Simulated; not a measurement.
# GaN (P6_3mc): Al_Ga, q = −1, part 2 of 2

Wanted: the geometry of Al_Ga at charge −1 in GaN (P6_3mc), and the states that it brings. We take a cell of 72 host atoms with 1 Ga taken out and 1 Al put in.

Plane-wave PAW DFT, r2SCAN; relaxation and single points of a defect supercell at fixed charge in a uniform background.

So far: Set-up; Relaxing the atoms, r2SCAN.

## Step 2: Relaxing the atoms, r2SCAN (continued)

Level of this step: plane-wave PAW DFT, r2SCAN; relaxation of all atoms of a defect supercell at fixed charge in a uniform background; PAW set soft_1.

Step by step:

```
step  energy less that of the first step (eV)  largest force component (eV/Å)
   1                                   0.0000                          1.7408
   2                                  -1.3119                          0.9433
   3                                  -1.8683                          0.0273
   4                                  -1.8683                          0.0272
   5                                  -1.8667                          0.0742
   6                                  -1.8688                          0.0110
```

Relaxation step 5 was tried and not accepted.

The atoms that moved most (Å, from the sites as typed, ahead of the random displacement, the mean shift of all atoms taken out):

```
atom      dx      dy      dz  length
 N40   0.001  -0.001  -0.056   0.056
 N43  -0.002  -0.047   0.018   0.050
 N11   0.039   0.026   0.017   0.049
 N35  -0.039   0.022   0.018   0.048
Ga45   0.001  -0.009  -0.011   0.014
Ga13   0.008   0.003  -0.010   0.013
Ga41   0.001  -0.006   0.010   0.012
 Ga9   0.005   0.002   0.010   0.011
```

The largest force component ends at 0.0110 eV/Å, within the tolerance of 0.02 eV/Å. The energy fell by 1.87 eV, counted from the randomly displaced start.

Neighbours of Al34 at the end:

```
atom  distance (Å)
 N11         1.895
 N43         1.895
 N35         1.896
 N40         1.901
Ga41         3.163
 Ga9         3.163
Ga33         3.164
Ga13         3.167
Ga45         3.167
Ga37         3.169
Ga26         3.175
Ga58         3.175
 Ga2         3.176
Ga66         3.177
Ga10         3.178
Ga42         3.178
```

## Step 3: Single point

The relaxed structure is kept and the sampling changed to a 2×2×2 shifted mesh. This run also reports how far each state near the gap is spread, and the spin density at the nuclei.

The sampling is now a 2×2×2 shifted mesh.

Input file qm1_M1.point/input.yaml:

```yaml
crystal:
  checkpoint: "../qm1_M1.relax.run"
  host: checkpoint
total_charge: -1
basis:
  ecutwfc: 500
  xc_grid: 2
hamiltonian:
  xc: r2scan
  pseudopotentials: { kind: paw, paw: { folder: soft_1 } }
kpoints:
  mp_grid: { grid: [2, 2, 2], shift: [0.5, 0.5, 0.5] }
magnetization:
  spin_polarized: true
  initial_magnetization: 1
  spin_locking: { lock_magnetization: hard }
scf:
  occupations: { method: fermi_dirac, width: 0.01 }
  max_iter: 100
output:
  forces: true
  eigenvalues: true
  charged_corrections:
    epsilon: [5.83, 5.83, 6.02]
    static_epsilon: [10.1, 10.1, 11.19]
    defect_position: [0.444444, 0.555556, 0.499553]
  eigenstates: { localisation: true }
  populations: true
  efg: {}
  band_densities: [{ bands: [v1, v1] }, { bands: [c1, c1] }]
  write_density: true
  write_potential: true
  volumetric_format: npy
  elf: true
checkpoint:
  read: "../qm1_M1.relax.run"
  write: "../qm1_M1.point.run"
  compress: false
  write_wavefunctions: false
  write_every: 100000
```

Started as:

```console
$ dft run input.yaml --threads 4 --pin off --max-ram 15073MiB --backend cpu --events-out ev --progress --plain --runs-dir out
```

Numbers of over 12 decimals in the logs are rounded to 6 here.

Log:

```text
[...]
crystal.checkpoint: the structure is that of <dir>, a `relax` run, at its step 6: its result, under r2scan at a charge of -1 e; 72 atoms read, 0 with a starting moment; crystal.structure_sha256 for this input is
[...]
Crystal: 72 atoms, lattice volume = 818.845 Å³
Basis set: ecut = 500 eV, 20899 PW (Γ), exchange–correlation on 144×144×160 points (8 copies of the dense FFT grid, shifted against one another)
Bands: 392, of which v1, the nominal top of the filled ones, is band 320 counted from 1 (319 counted from 0)
Symmetry: 1 space group operations
[...]
k-points: 4 of 8 (time reversal used)
[...]
Stability of the state it starts from, as read at its close in the collinear treatment: not read, because the mixer in use, unlike msr1, does not test its closes by its own steps (another_mixer); its run was given moments
Starting moments: Σ|m| = 1 μB on 72 of 72 sites; this step starts from the density that it was given
[...]
SCF iter   9: F=-147089.215872 eV  HF=-147089.215872 eV  |F-HF|=4.27e-8  |Δ(HF+E_count)|=   2.33e-8  Δρ=2.06e-6 (↑2.06e-6 ↓2.02e-6)  dr2=5.73e-8  dr2_τ=6.08e-10  dr2_m=2.67e-10  M=1.000 μB ∫|m|=1.089 μB  ethr=1.56e-11  ⟨swp⟩=6.0  Hψ=15797  notcnv=0
SCF 1 converged in 9 iterations: F = -147089.215872 eV  dr2 = 5.73e-8
[...]
this state was not tested for a lower state beside it, because the mixer in use, unlike msr1, does not test its closes by its own steps (another_mixer; see scf.mixing.algorithm and scf.lower_state_search)
SCF converged after 9 iterations
Magnetization: 1.0000 μB (320.0000 up, 319.0000 down)
Absolute magnetization: 1.0410 μB (∫|ρ↑−ρ↓|, with the PAW one-centre terms)
[...]
Per-site moments (μB) at R_I (Å): [(0.00200279, 0.802328), (0.00196757, 0.803250), (0.014921, 0.802447), [... 69 left out ...]
Free energy (F): -147089.215872 eV
[...]
Internal energy: -147089.215872 eV  (E = F + TS)
E sigma→0 (E₀):  -147089.215872 eV
Fermi energy:    12.926210 (↑ 13.581287, ↓ 10.962047) eV
[...]
--- Forces (eV/Å), atoms counted from 1 ---
  atom   1  Ga    -0.00752254     0.00646718     0.01360028
  atom   2  Ga     0.02661781     0.01380149     0.00536184
  [... 6 atoms left out ...]
  atom   9  Ga    -0.00965717     0.01478340     0.00579207
  [... 1 atom left out ...]
  atom  11  N      0.00861635    -0.04539166     0.01661118
  [... 1 atom left out ...]
  atom  13  Ga    -0.00653807     0.01165888    -0.00525741
  [... 19 atoms left out ...]
  atom  33  Ga    -0.00841712     0.01049210     0.01804569
  atom  34  Al    -0.00368743     0.00904922    -0.01384518
  atom  35  N     -0.01465367     0.00526726    -0.00447199
  [... 4 atoms left out ...]
  atom  40  N     -0.00374276    -0.00362092    -0.00608221
  atom  41  Ga    -0.01172726     0.01074570     0.01194686
  [... 1 atom left out ...]
  atom  43  N      0.04048988     0.01164549     0.00357337
  [... 1 atom left out ...]
  atom  45  Ga    -0.01285716     0.00654746    -0.00492955
  [... 27 atoms left out ...]
  max |Σ_I F_I| component: 5.21e-3 eV/Å
--- PAW observables at the nuclei: V_zz in 10²¹ V/m², potentials from the cell's mean, atoms counted from 1 ---
  [... 16 lines on atoms farther from the defect left out ...]
  atom   9  Ga V_zz =    +0.679783   η = 0.4813   by run symmetry: allowed
            electrostatic potential = -4135.135509 V   contact ρ = 191345.773870 e/Å³   contact ρ_s (e/Å³): all electrons +0.669979, valence +0.660411
  [... 2 lines on atoms farther from the defect left out ...]
  atom  11  N  V_zz =    -1.786515   η = 0.0249   by run symmetry: allowed
[...]
atom  13  Ga V_zz =    +0.472939   η = 0.9650   by run symmetry: allowed
[...]
atom  33  Ga V_zz =    +0.755101   η = 0.0737   by run symmetry: allowed
[...]
atom  34  Al V_zz =    +0.210164   η = 0.0372   by run symmetry: allowed
[...]
atom  35  N  V_zz =    -1.732131   η = 0.0503   by run symmetry: allowed
[...]
atom  40  N  V_zz =    -1.603216   η = 0.0594   by run symmetry: allowed
[...]
atom  41  Ga V_zz =    +0.692237   η = 0.5393   by run symmetry: allowed
[...]
atom  43  N  V_zz =    -1.788628   η = 0.0242   by run symmetry: allowed
[...]
atom  45  Ga V_zz =    +0.485719   η = 0.8302   by run symmetry: allowed
[...]
F Makov-Payne    = n/a  (the rows are of the electrons' constant alone; dft place-levels tells what screens the charge)
[...]
--- Band table (eV; the first three rows and the last of 8) ---
[...]
[... further k-points left out ...]
--- Löwdin populations: 72 sites ---
  site symbol       q [e]    m [muB]
     0     Ga     12.1690     0.0109
     1     Ga     12.1707     0.0105
  [... 6 atoms left out ...]
     8     Ga     12.1713     0.0105
  [... 1 atom left out ...]
    10      N      5.8871     0.0157
  [... 1 atom left out ...]
    12     Ga     12.1708     0.0104
  [... 19 atoms left out ...]
    32     Ga     12.1713     0.0104
    33     Al      1.8650     0.0057
    34      N      5.8872     0.0154
  [... 4 atoms left out ...]
    39      N      5.8865     0.0158
    40     Ga     12.1714     0.0105
  [... 1 atom left out ...]
    42      N      5.8871     0.0157
  [... 1 atom left out ...]
    44     Ga     12.1707     0.0104
  [... 27 atoms left out ...]
  spilling = 0.001828 (of n_electrons = 639.000000)
--- Band densities, each state counted as filled ---
  window                                       electrons  max residual (eV)  cut levels
  bands: [v1, v1]                    1.000000 + 1.000000             1.1e-4           0
  bands: [c1, c1]                    1.000000 + 1.000000             1.0e-4           0
```

Elapsed: 7.3 min, on 4 threads of Arm Neoverse V1, shared host; peak memory 7.9 GiB; 27 min of CPU time.

In the SCF lines HF is the Harris–Foulkes energy and dr2 the Hartree energy of the density residual, in eV; the loop may stop once dr2 is under the threshold and the program's other checks hold. Hψ counts applications of the Hamiltonian.

Under r2SCAN at a 2×2×2 shifted mesh the largest force component on this structure is 0.05 eV/Å.

States next to the filling edge at the first k-point, on the run's own zero (eigenstates.tsv). The participation number counts the atoms that a state is spread over, of 72; bands count from 0.

```
spin  band  energy (eV)  occupation  participation  largest share on  share
down   313        8.746        1.00           40.5               N15   0.05
down   314        8.772        1.00           41.7               N16   0.04
down   315        8.813        1.00           45.6               N36   0.04
down   316        8.836        1.00           44.0               N16   0.03
down   317        9.049        1.00           47.9               N51   0.03
down   318        9.094        1.00           47.6               N56   0.03
down   319       13.265        0.00           69.2                N7   0.02
down   320       14.049        0.00           60.3               N27   0.03
down   321       14.080        0.00           60.0               N36   0.03
down   322       14.299        0.00           69.4              Ga58   0.02
down   323       14.321        0.00           68.3               Ga5   0.02
  up   314        8.743        1.00           41.7               N16   0.04
  up   315        8.786        1.00           45.5               N36   0.04
  up   316        8.809        1.00           43.8               N16   0.03
  up   317        9.021        1.00           47.9               N51   0.03
  up   318        9.066        1.00           47.6               N56   0.03
  up   319       13.210        1.00           69.1                N7   0.02
  up   320       13.995        0.00           60.3               N27   0.03
  up   321       14.027        0.00           60.0               N36   0.03
  up   322       14.258        0.00           69.3              Ga58   0.02
  up   323       14.280        0.00           68.0               Ga5   0.02
  up   324       14.378        0.00           68.0               N27   0.02
```

Löwdin populations of the atoms near the centre, and their excess over far atoms of the same element, which can also hold differences between inequivalent host sites (the log counts sites from 0):

```
atom  distance from the centre (Å)  electrons  excess
Al34                          0.01      1.865       -
 N43                          1.89      5.887   0.060
 N11                          1.90      5.887   0.060
 N35                          1.90      5.887   0.060
 N40                          1.90      5.886   0.059
Ga41                          3.16     12.171   0.003
Ga45                          3.16     12.171   0.002
 Ga9                          3.16     12.171   0.002
```

The atoms' spheres hold 0.60 of the 1 μB, none over 0.02 μB.

Isotropic hyperfine couplings from the contact spin densities (Fermi contact term with core polarisation, no dipolar part), the largest:

```
atom  isotope  distance from the centre (Å)  contact spin density (e/Å³)  A (MHz)
Ga49     69Ga                          5.50                        0.723    115.3
Ga50     69Ga                          5.51                        0.721    115.0
 Ga6     69Ga                          6.08                        0.712    113.6
Ga70     69Ga                          6.08                        0.711    113.4
Ga57     69Ga                          5.51                        0.711    113.4
Ga25     69Ga                          5.50                        0.711    113.3
 Ga5     69Ga                          4.50                        0.708    112.9
Ga69     69Ga                          4.50                        0.707    112.7
Ga30     69Ga                          6.08                        0.703    112.1
Ga46     69Ga                          6.08                        0.702    111.9
```

Spin density in the ac plane at fractional y = 0.556, through the centre, with atoms of Ga and N and Al within 0.45 Å of it.

Values in units of 1e-2 e/Å³, 13 rows by 16 columns, each cell a mean:
```
 0.0  0.0  0.0  0.0  0.0  0.0  0.1  0.0  0.0  0.0  0.0  0.0  0.0  0.1  0.0  0.0
 0.0  0.1  0.1  0.0  0.0  0.0  0.1  0.1  0.1  0.0  0.0  0.1  0.1  0.1  0.0  0.0
 0.1  0.0  0.0  0.1  0.2  0.1  0.0  0.0  0.0  0.2  0.2  0.0  0.0  0.0  0.1  0.2
 0.1  1.1  0.9  0.0  0.1  0.0  0.7  1.5  0.2  0.1  0.1  0.3  1.3  0.5  0.0  0.1
 0.0  0.7  0.7  0.0  0.1  0.0  0.4  0.6  0.1  0.0  0.0  0.2  0.9  0.4  0.0  0.1
 0.1  0.1  0.1  0.1  0.1  0.1  0.0  0.0  0.0  0.1  0.1  0.1  0.0  0.1  0.1  0.1
 0.1 -0.2 -0.2  0.1  0.0  0.0  0.0  0.0  0.0  0.0  0.0  0.1 -0.4  0.1  0.0  0.0
 0.0  0.1  0.1  0.0  0.0  0.0  0.0  0.0  0.0  0.0  0.0  0.0  0.1  0.1  0.0  0.0
 0.1  0.1  0.1  0.1  0.1  0.1  0.1  0.0  0.1  0.1  0.1  0.1  0.1  0.1  0.1  0.1
 0.0  0.3  0.2  0.1  0.2  0.1  0.2  0.3  0.0  0.2  0.1  0.1  0.3  0.1  0.1  0.2
 0.1  1.4  1.3  0.1  0.1  0.0  0.9  1.7  0.3  0.0  0.0  0.4  1.7  0.8  0.0  0.1
 0.0  0.1  0.1  0.0  0.1  0.1  0.1  0.2  0.0  0.1  0.1  0.0  0.2  0.1  0.1  0.1
 0.1 -0.1 -0.1  0.1  0.1  0.1  0.1 -0.2  0.2  0.1  0.1  0.1 -0.3  0.1  0.1  0.1
```
Columns run along a (9.5 Å), rows up along c (10.4 Å). Atoms in or near the plane, at fractional coordinates: Ga at (0.11, 0.50), N at (0.11, 0.19), Ga at (0.11, 0.00), N at (0.11, 0.69), Al at (0.44, 0.50), N at (0.44, 0.19), Ga at (0.44, 0.00), N at (0.44, 0.68), Ga at (0.78, 0.50), N at (0.78, 0.19), Ga at (0.78, 0.00), N at (0.78, 0.69).

ELF in the ac plane at fractional y = 0.556, through the centre, with atoms of Ga and N and Al within 0.45 Å of it. It is the smooth field of the valence electrons, not physical close to the nuclei.

Ten even steps from '_' (0.03) to '@' (0.87), each cell a mean:
```
--..______::++##**--..______::++##**--..______::++##**
==::......--**####==::......--**####==::......--++####
--........::==++++--........::==++++--........::==++++
..__________..::::..__________::::::..__________..::::
..::----::............::::::..........::----::........
--**%%%%##++::....--**##%%##==::....--**%%%%##++::....
++@@##++%%%%--..::++%%##**%%##--..::++@@##++%%%%--..::
**%%++::##%%==..::**%%==::##%%==..::**%%++::##%%==..::
++%%%%%%%%##--__..++%%@@%%@@##--__..++%%%%%%%%##--__..
::==++++++--..____--##@@@@%%++..____::==++++++--..____
......__............::----::..............__..........
::..______..--++**++..______--++++==::..______..--====
--..______::++##%%%%--____..**%%%%##--..______::++##**
==::......--++######==____::**######==::......--**####
--........::==++++==::____..--++++++--........::==++++
..__________..::::..________..::::::..__________..::::
..::----::..........::----::..........::----::........
--**%%%%##++::....--**%%%%##++::....--**%%%%##++::....
++@@##++%%%%--..::++@@##++%%%%--..::++@@##++%%%%--..::
**%%++::##%%==..::**%%++::##%%==..::**%%++::##%%==..::
++%%%%%%%%##--__..++%%%%%%%%##--__..++%%%%%%%%##--__..
::==++++++--..____::==++++++--..____::==++++==--..____
......__................__................__..........
::..______..--====::..______..--====::..______..--====
```
Columns run along a (9.5 Å), rows up along c (10.4 Å). Atoms in or near the plane, at fractional coordinates: Ga at (0.11, 0.50), N at (0.11, 0.19), Ga at (0.11, 0.00), N at (0.11, 0.69), Al at (0.44, 0.50), N at (0.44, 0.19), Ga at (0.44, 0.00), N at (0.44, 0.68), Ga at (0.78, 0.50), N at (0.78, 0.19), Ga at (0.78, 0.00), N at (0.78, 0.69).

Electrostatic potential energy in the ac plane at fractional y = 0.556, through the centre, with atoms of Ga and N and Al within 0.45 Å of it. With pseudopotentials it is smooth inside the atoms' cores, unlike the true potential.

Values in eV, 13 rows by 16 columns, each cell a mean:
```
  5  18  16   6  11   7  11  21   5  10  10   6  22   9   8  11
 12   9   9  12  12  12  10   9  11  12  12  11   9  10  12  12
 10  12  12   9   5   8  12  13  11   6   6  11  12  12   7   5
  6 -19 -17   6   3   6  -8 -20   3   4   5   0 -24  -7   6   3
 10 -14 -12  10  11  12  -8 -20   5  12  12   4 -18  -3  12  12
  6  10  10   7  12   9   0   0   3  11  11   5  13   6  10  12
  4  33  31   4  11   5   3  19  -2  10   9  11  38  19   7  11
  9   5   5   9  11  11   3   0   7  11  11   6   6   6  11  12
 12  12  12  11  10  11  12  12  12  10  10  12  12  12  11  10
  8   1   2   7   2   6   5  -1   8   3   3   8  -2   6   5   2
  6 -28 -26   8   8   9 -18 -32   0   8   9  -4 -32 -13   9   8
 10   1   2  11  13  12   4  -1   9  12  12   8  -2   6  12  12
  4  27  25   4  12   6  18  31   6  10  10   9  32  14   7  11
```
Columns run along a (9.5 Å; values clipped at the 3rd and 97th percentile), rows up along c (10.4 Å). Atoms in or near the plane, at fractional coordinates: Ga at (0.11, 0.50), N at (0.11, 0.19), Ga at (0.11, 0.00), N at (0.11, 0.69), Al at (0.44, 0.50), N at (0.44, 0.19), Ga at (0.44, 0.00), N at (0.44, 0.68), Ga at (0.78, 0.50), N at (0.78, 0.19), Ga at (0.78, 0.00), N at (0.78, 0.69).

From the caveats of place-levels on the r2SCAN run of this state at a 2×2×2 shifted mesh, each cut to its opening words:

- charge −1 (1 μB): it parts from the run at its places by a charge that spreads by about 3.7 Å along one vector (1.4 Å or more is wide), by its potential at epsilon [5.83, 5.83, [...]
- charge −1 (1 μB): a band-filling correction moves a carrier to the host's band edge, which changes its energy by -1.284 eV
- charge −1 (1 μB): its moments are held at its close (magnetization.spin_locking), by a field of 0.284 eV a Bohr magneton, and its energy and levels are of the state that this [...]
- charge −1 (1 μB): flagged: stability check not made

## Step 4: Summary of results

* charge: −1
* total moment: 1.00 μB, locked in the input
* energy gained in the first finished relaxation of this state as set up: 1.87 eV, from the randomly displaced start
* largest displacement from the ideal sites: 0.06 Å
* neighbours of Al34: N 1.89, N 1.90, N 1.90, N 1.90, Ga 3.16, Ga 3.16, Ga 3.16, Ga 3.17, Ga 3.17, Ga 3.17, Ga 3.17, Ga 3.18, Ga 3.18, Ga 3.18 Å
* move of Al34 off its site: 0.00 Å
* states at the filling edge: highest filled above lowest empty

**Reading.** At charge −1 the cell relaxes by 1.87 eV from its start (a figure that depends in part on that start) in its first finished relaxation; after the last one (r2SCAN) atoms stand up to 0.06 Å from the ideal sites. place-levels (r2SCAN) holds charge −1 at 1 μB, and puts (0/−1) at 2.37 eV (with band filling) above the valence top, with a gap of 2.35 eV. The energy fell by 1.869 eV from the randomly displaced start; against the sites as typed, N40 ends farthest off, by 0.06 Å, once the mean shift is taken out. Against a neutral run at the same places, place-levels reads the difference in charge as wide (3.74 Å where it is widest against the cell, wide from 1.43 Å); the carrier so read can be that of either run. Under r2SCAN at a 2×2×2 shifted mesh, the highest filled level lies above the lowest empty one, over k-points or spin channels, under a smearing of 0.01 eV. Under r2SCAN at a 2×2×2 shifted mesh, the place-levels run that reads this state adds a band-filling term of -1.28 eV, which it does where it finds carriers beyond a band edge of the host. Under r2SCAN the spin or a carrier reads as spread out; as far as it is, those hyperfine couplings shrink as the cell grows and aren't those of a centre alone. Keep in mind: r2SCAN makes the gap too small and tends to spread out bound carriers.

[Logs are printed without paths, hosts, clocks, repeated set-up lines and the standing remarks that a program may print on its own settings, such as how far it seeks lower states.]

[Hosts, paths, dates, database ids (printed as entryN), source tags and the programs' standing remarks are cut or masked in the printed files.]

[A defect's name tells the site on which it was built; relaxed atoms can leave that site.]

[For some hosts the program warned that the k-mesh of the response run may be too coarse for force constants and the static dielectric constant; such warnings are not shown here.]
